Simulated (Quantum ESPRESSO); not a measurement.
# ZnS (Wurtzite-2H): functionals and potentials for phonons

Wanted: the same phonon run on ZnS (Wurtzite-2H) at several levels.

Program: Quantum ESPRESSO 7.5. Level of theory: DFT LDA, scalar-relativistic, plane waves, PseudoDojo norm-conserving pseudopotentials. Results are calculated unless marked as measured.

The database entry behind the starting cell has ideal inner coordinates that were not refined, so it need not match the best structure at ambient conditions.

## (1) Set-up

Symmetry: P6_3mc, No. 186, hexagonal system. Conventional cell: a = 3.818 Å, b = 3.818 Å, c = 6.260 Å, α = 90.00°, β = 90.00°, γ = 120.00°. Nearest to Zn lie 4 S at 2.34 to 2.35 Å. Nearest to S lie 4 Zn at 2.34 to 2.35 Å. Farther neighbours and most contacts between anions are not listed.

Coordinates:

```
CELL_PARAMETERS angstrom
3.81800 0.00000 0.00000
-1.90900 3.30648 0.00000
0.00000 0.00000 6.26000
ATOMIC_POSITIONS crystal
Zn 0.33333 0.66667 0.00000
Zn 0.66667 0.33333 0.50000
S 0.33333 0.66667 0.37500
S 0.66667 0.33333 0.87500
```

## (2) A probe with smearing

Before anything dear is run, a loose run with smearing shows whether this is a metal and how far the cell is from rest.

probe.in reads:

```
&CONTROL
  calculation = 'scf'
  prefix      = 'x'
  outdir      = './tmp'
  pseudo_dir  = './pseudo'
  tprnfor     = .true.
  tstress     = .true.
  verbosity   = 'high'
/
&SYSTEM
  ibrav       = 4
  celldm(1)   = 7.21497434
  celldm(3)   = 1.63960189
  nat         = 4
  ntyp        = 2
  ecutwfc     = 84.0
  occupations = 'smearing'
  smearing    = 'gaussian'
  degauss     = 0.01
/
&ELECTRONS
  conv_thr         = 1.0d-07
  mixing_beta      = 0.7
  electron_maxstep = 100
/
ATOMIC_SPECIES
 Zn     65.3800  Zn.upf
 S      32.0600  S.upf
ATOMIC_POSITIONS crystal
 Zn     0.333333330   0.666666670   0.000000000
 Zn     0.666666670   0.333333330   0.500000000
 S      0.333333330   0.666666670   0.375000000
 S      0.666666670   0.333333330   0.875000000
K_POINTS automatic
 6 6 4 0 0 0
```

The run is started by

```
> OMP_NUM_THREADS=1 mpirun -n 4 pw.x -nk 4 -in probe.in > probe.out
```

Output:

```text
[banners, grids, parts of the stress and lines that vanish by symmetry left out]
Program PWSCF v.7.5
     bravais-lattice index     =            4
     lattice parameter (alat)  =       7.2150  a.u.
[...]
kinetic-energy cutoff     =      84.0000  Ry
     charge density cutoff     =     336.0000  Ry
     scf convergence threshold =      1.0E-07
[...]
Exchange-correlation= SLA  PW   NOGX NOGC
                           (   1   4   0   0   0   0   0)
[...]
12 Sym. Ops. (no inversion) found ( 6 have fractional translation)
[...]
(     0          1          0      )
                  (     0          0          1      )
[...]
(  0.0000000  1.0000000  0.0000000 )
                  (  0.0000000  0.0000000  1.0000000 )
[...]
(     0         -1          0      )       (  0.0000000 )
[...]
(     0          0          1      )
[...]
( -0.8660254 -0.5000000  0.0000000 )
                  (  0.0000000  0.0000000  1.0000000 )
[...]
number of k points=    21  Gaussian smearing, width (Ry)=  0.0100
[...]
End of self-consistent calculation
[...]
the Fermi energy is     8.0275 ev
!    total energy              =    -880.15506599 Ry
[...]
convergence has been achieved in   8 iterations
[...]
atom    1 type  1   force =    -0.00000000   -0.00000000    0.00056677
     atom    2 type  1   force =     0.00000000    0.00000000    0.00056677
     atom    3 type  2   force =    -0.00000000   -0.00000000   -0.00056677
     atom    4 type  2   force =     0.00000000    0.00000000   -0.00056677
[...]
Total force =     0.001134     Total SCF correction =     0.000019
[...]
total   stress  (Ry/bohr**3)                   (kbar)     P=      -44.95
[...]
XML data file, charge density, pseudopotentials, collected wavefunctions

   JOB DONE.
```

Elapsed: 22 s, on 4 MPI ranks of Arm Neoverse V1, shared host.

Read from the output:

```
volume per atom   : 19.76 Å³
pressure          : -4.495 GPa
gap on the k-mesh : 1.920 eV
```

A gap of 1.9 eV opens on this mesh, so the crystal is taken as an insulator; the start stands at -4.5 GPa.

## (3) Relaxing the cell and atoms

The relaxation runs at a cutoff a fifth above that of the response, since stress converges more slowly with the basis than frequencies do. Forces and stress are brought to rest with tight thresholds.

relax.in reads:

```
&CONTROL
  calculation   = 'vc-relax'
  prefix        = 'x'
  outdir        = './tmp'
  pseudo_dir    = './pseudo'
  tprnfor       = .true.
  tstress       = .true.
  forc_conv_thr = 2.0d-05
  etot_conv_thr = 1.0d-07
  nstep         = 40
/
&SYSTEM
  ibrav       = 4
  celldm(1)   = 7.21497434
  celldm(3)   = 1.63960189
  nat         = 4
  ntyp        = 2
  ecutwfc     = 101
  occupations = 'fixed'
  nbnd        = 28
/
&ELECTRONS
  conv_thr         = 1.0d-11
  mixing_beta      = 0.7
  electron_maxstep = 100
/
&IONS
/
&CELL
  press_conv_thr = 0.2
/
ATOMIC_SPECIES
 Zn     65.3800  Zn.upf
 S      32.0600  S.upf
ATOMIC_POSITIONS crystal
 Zn     0.333333330   0.666666670   0.000000000
 Zn     0.666666670   0.333333330   0.500000000
 S      0.333333330   0.666666670   0.375000000
 S      0.666666670   0.333333330   0.875000000
K_POINTS automatic
 6 6 4 0 0 0
```

The run is started by

```
> OMP_NUM_THREADS=1 mpirun -n 4 pw.x -nk 4 -in relax.in > relax.out
```

Output:

```text
[banners, grids, parts of the stress and lines that vanish by symmetry left out]
[banner, memory and clock lines left out]
Program PWSCF v.7.5

[...]
kinetic-energy cutoff     =     101.0000  Ry
     charge density cutoff     =     404.0000  Ry
     scf convergence threshold =      1.0E-11
[...]
energy convergence thresh.=      1.0E-07
     force convergence thresh. =      2.0E-05
     press convergence thresh. =      2.0E-01
     Exchange-correlation= SLA  PW   NOGX NOGC
                           (   1   4   0   0   0   0   0)
[...]
12 Sym. Ops. (no inversion) found ( 6 have fractional translation)
[...]
number of k points=    21
[...]
End of self-consistent calculation
[...]
highest occupied, lowest unoccupied level (ev):     7.0277    8.9480
!    total energy              =    -880.15509312 Ry
[...]
convergence has been achieved in  10 iterations
[...]
atom    1 type  1   force =     0.00000000    0.00000000    0.00056661
     atom    2 type  1   force =     0.00000000    0.00000000    0.00056661
     atom    3 type  2   force =     0.00000000    0.00000000   -0.00056661
     atom    4 type  2   force =    -0.00000000   -0.00000000   -0.00056661
     Total force =     0.001133     Total SCF correction =     0.000001
[...]
total   stress  (Ry/bohr**3)                   (kbar)     P=      -44.67
[...]
number of bfgs steps    =   0
[...]
CELL_PARAMETERS (alat=  7.21497434)
[...]
ATOMIC_POSITIONS (crystal)
Zn               0.3333333300        0.6666666700        0.0000478977
Zn               0.6666666700        0.3333333300        0.5000478977
S                0.3333333300        0.6666666700        0.3749521023
S                0.6666666700        0.3333333300        0.8749521023
[...]
New effective cutoffs (rho, wfc):  410.15  102.56
[...]
End of self-consistent calculation
[...]
highest occupied, lowest unoccupied level (ev):     7.3635    9.3873
!    total energy              =    -880.15813462 Ry
[...]
convergence has been achieved in   8 iterations
[...]
atom    1 type  1   force =     0.00000000    0.00000000    0.00064327
     atom    2 type  1   force =    -0.00000000    0.00000000    0.00064327
     atom    3 type  2   force =    -0.00000000   -0.00000000   -0.00064327
     atom    4 type  2   force =     0.00000000    0.00000000   -0.00064327
     Total force =     0.001287     Total SCF correction =     0.000000
[...]
total   stress  (Ry/bohr**3)                   (kbar)     P=      -29.18
[...]
number of bfgs steps    =   1
[...]
CELL_PARAMETERS (alat=  7.21497434)
[...]
ATOMIC_POSITIONS (crystal)
[...]
New effective cutoffs (rho, wfc):  419.77  104.98
[...]
End of self-consistent calculation
[...]
highest occupied, lowest unoccupied level (ev):     7.8926   10.0763
!    total energy              =    -880.16009760 Ry
[...]
convergence has been achieved in   8 iterations
[...]
atom    1 type  1   force =    -0.00000000   -0.00000000    0.00060371
     atom    2 type  1   force =    -0.00000000    0.00000000    0.00060371
     atom    3 type  2   force =     0.00000000    0.00000000   -0.00060371
     atom    4 type  2   force =     0.00000000    0.00000000   -0.00060371
     Total force =     0.001207     Total SCF correction =     0.000000
[...]
total   stress  (Ry/bohr**3)                   (kbar)     P=        0.14
[...]
number of bfgs steps    =   5
[...]
highest occupied, lowest unoccupied level (ev):     7.9391   10.1313
!    total energy              =    -880.16011477 Ry
[...]
convergence has been achieved in   5 iterations
[...]
Total force =     0.000397     Total SCF correction =     0.000001
[...]
total   stress  (Ry/bohr**3)                   (kbar)     P=        0.09
[...]
number of bfgs steps    =   6
[...]
highest occupied, lowest unoccupied level (ev):     7.9398   10.1293
!    total energy              =    -880.16011618 Ry
[...]
convergence has been achieved in   6 iterations
[...]
Total force =     0.000073     Total SCF correction =     0.000001
[...]
total   stress  (Ry/bohr**3)                   (kbar)     P=        0.02
[...]
number of bfgs steps    =   7
[...]
New effective cutoffs (rho, wfc):  421.12  105.28
[...]
highest occupied, lowest unoccupied level (ev):     7.9403   10.1285
!    total energy              =    -880.16011634 Ry
[...]
convergence has been achieved in   6 iterations
[...]
Total force =     0.000044     Total SCF correction =     0.000000
[...]
total   stress  (Ry/bohr**3)                   (kbar)     P=       -0.00
[...]
number of bfgs steps    =   8
[...]
small trust_radius: resetting bfgs history
[...]
CELL_PARAMETERS (alat=  7.21497434)
[...]
ATOMIC_POSITIONS (crystal)
[...]
New effective cutoffs (rho, wfc):  421.12  105.28
[...]
End of self-consistent calculation
[...]
highest occupied, lowest unoccupied level (ev):     7.9403   10.1285
!    total energy              =    -880.16011634 Ry
[...]
convergence has been achieved in   4 iterations
[...]
atom    1 type  1   force =     0.00000000    0.00000000   -0.00001187
     atom    2 type  1   force =    -0.00000000   -0.00000000   -0.00001187
     atom    3 type  2   force =    -0.00000000   -0.00000000    0.00001187
     atom    4 type  2   force =     0.00000000    0.00000000    0.00001187
     Total force =     0.000024     Total SCF correction =     0.000001
[...]
total   stress  (Ry/bohr**3)                   (kbar)     P=       -0.00
[...]
bfgs converged in  10 scf cycles and   9 bfgs steps
[...]
End of BFGS Geometry Optimization
     Final enthalpy           =    -880.1601163435 Ry
     File ./tmp/x.bfgs deleted, as requested
[...]
CELL_PARAMETERS (alat=  7.21497434)
[...]
ATOMIC_POSITIONS (crystal)
[...]
S                0.3333333300        0.6666666700        0.3744217392
S                0.6666666700        0.3333333300        0.8744217392
[...]
Final scf calculation at the relaxed structure.
[...]
kinetic-energy cutoff     =     101.0000  Ry
     charge density cutoff     =     404.0000  Ry
     scf convergence threshold =      1.1E-13
[...]
press convergence thresh. =      2.0E-01
     Exchange-correlation= SLA  PW   NOGX NOGC
                           (   1   4   0   0   0   0   0)
[...]
12 Sym. Ops. (no inversion) found ( 6 have fractional translation)
[...]
number of k points=    21
[...]
End of self-consistent calculation
[...]
highest occupied, lowest unoccupied level (ev):     7.9403   10.1285
!    total energy              =    -880.16011275 Ry
[...]
convergence has been achieved in  12 iterations
[...]
atom    1 type  1   force =     0.00000000    0.00000000   -0.00001198
     atom    2 type  1   force =     0.00000000   -0.00000000   -0.00001198
     atom    3 type  2   force =    -0.00000000   -0.00000000    0.00001198
     atom    4 type  2   force =     0.00000000    0.00000000    0.00001198
     Total force =     0.000024     Total SCF correction =     0.000000
[...]
total   stress  (Ry/bohr**3)                   (kbar)     P=        0.01
[...]
XML data file, charge density, pseudopotentials, collected wavefunctions
```

Wall time 3.9 min (4 MPI ranks); 15 min of CPU time.

The steps of the relaxation:

| step | energy less that of the first step (eV) | largest force (eV/Å) | pressure (GPa) | volume (Å³) |
| --- | --- | --- | --- | --- |
| 1 | 0.0000 | 0.0146 | -4.47 | 79.03 |
| 2 | -0.0414 | 0.0165 | -2.92 | 77.24 |
| 3 | -0.0681 | 0.0155 | -0.22 | 74.60 |
| 4 | -0.0683 | 0.0128 | 0.02 | 74.38 |
| 5 | -0.0683 | 0.0108 | 0.02 | 74.38 |
| 6 | -0.0683 | 0.0083 | 0.01 | 74.38 |
| 7 | -0.0683 | 0.0051 | 0.01 | 74.39 |
| 8 | -0.0683 | 0.0009 | 0.00 | 74.39 |
| 9 | -0.0683 | 0.0006 | 0.00 | 74.39 |
| 10 | -0.0683 | 0.0003 | 0.00 | 74.39 |
| 11 | -0.0683 | 0.0003 | 0.00 | 74.39 |

| conventional cell, symmetrised | before | after | change |
| --- | --- | --- | --- |
| a (Å) | 3.818 | 3.739 | -2.1 % |
| b (Å) | 3.818 | 3.739 | -2.1 % |
| c (Å) | 6.260 | 6.143 | -1.9 % |
| volume (Å³/atom) | 19.76 | 18.60 | -5.9 % |

Final coordinates:

```
Zn S
1.0
     3.73944    0.00000    0.00000
    -1.86972    3.23845    0.00000
     0.00000    0.00000    6.14289
Zn S
2 2
Direct
  0.33333 0.66667 0.00058
  0.66667 0.33333 0.50058
  0.33333 0.66667 0.37442
  0.66667 0.33333 0.87442
```

The last row of the table of steps is pw.x's closing run on a basis chosen anew for the final cell, so its energy can jump.

Read from the output:

```yaml
volume_per_atom: 18.60 Å³
pressure: 0.001333 GPa
gap_on_the_k_mesh: 2.188 eV
```

The volume changes by -5.9 % from the cell with which this run began.

## (4) Self-consistent run for the response

The response is built on this ground state, so it is converged far tighter than an energy would need. With a gap, occupations are fixed, which also allows the response to an electric field.

scf.in reads:

```
&CONTROL
  calculation = 'scf'
  prefix      = 'x'
  outdir      = './tmp'
  pseudo_dir  = './pseudo'
  tprnfor     = .true.
  tstress     = .true.
/
&SYSTEM
  ibrav       = 4
  celldm(1)   = 7.06651802
  celldm(3)   = 1.64272903
  nat         = 4
  ntyp        = 2
  ecutwfc     = 84.0
  occupations = 'fixed'
  nbnd        = 28
/
&ELECTRONS
  conv_thr         = 1.0d-12
  mixing_beta      = 0.7
  electron_maxstep = 100
/
ATOMIC_SPECIES
 Zn     65.3800  Zn.upf
 S      32.0600  S.upf
ATOMIC_POSITIONS crystal
 Zn     0.333333333   0.666666667   0.000578261
 Zn     0.666666667   0.333333333   0.500578261
 S      0.333333333   0.666666667   0.374421739
 S      0.666666667   0.333333333   0.874421739
K_POINTS automatic
 6 6 4 0 0 0
```

The run is started by

```
> OMP_NUM_THREADS=1 mpirun -n 4 pw.x -nk 4 -in scf.in > scf.out
```

Output:

```text
[banners, grids, parts of the stress and lines that vanish by symmetry left out]
[banner, memory and clock lines left out]
Program PWSCF v.7.5

[...]
kinetic-energy cutoff     =      84.0000  Ry
     charge density cutoff     =     336.0000  Ry
     scf convergence threshold =      1.0E-12
[...]
Exchange-correlation= SLA  PW   NOGX NOGC
                           (   1   4   0   0   0   0   0)
[...]
12 Sym. Ops. (no inversion) found ( 6 have fractional translation)
[...]
number of k points=    21
[...]
End of self-consistent calculation
[...]
highest occupied, lowest unoccupied level (ev):     7.9403   10.1286
!    total energy              =    -880.16008423 Ry
[...]
convergence has been achieved in  10 iterations
[...]
atom    1 type  1   force =    -0.00000000    0.00000000   -0.00001181
     atom    2 type  1   force =     0.00000000   -0.00000000   -0.00001181
     atom    3 type  2   force =     0.00000000    0.00000000    0.00001181
     atom    4 type  2   force =     0.00000000    0.00000000    0.00001181
     Total force =     0.000024     Total SCF correction =     0.000001
[...]
total   stress  (Ry/bohr**3)                   (kbar)     P=        0.01
[...]
XML data file, charge density, pseudopotentials, collected wavefunctions
```

It took 24 s on 4 MPI ranks; 96 s of CPU time.

Numbers from this step:

```
pressure : 3.33e-4 GPa
```

The cell stands at 3.3e-4 GPa, close enough for phonons.

(Part 1 of 5 ends here.)

[Host names and launcher messages were left out of these logs when they were recorded.]

[Logs are printed without paths, hosts, clocks, repeated set-up lines and the standing remarks that a program may print on its own settings, such as how far it seeks lower states.]

[Hosts, paths, dates, database ids (printed as entryN), source tags and the programs' standing remarks are cut or masked in the printed files.]
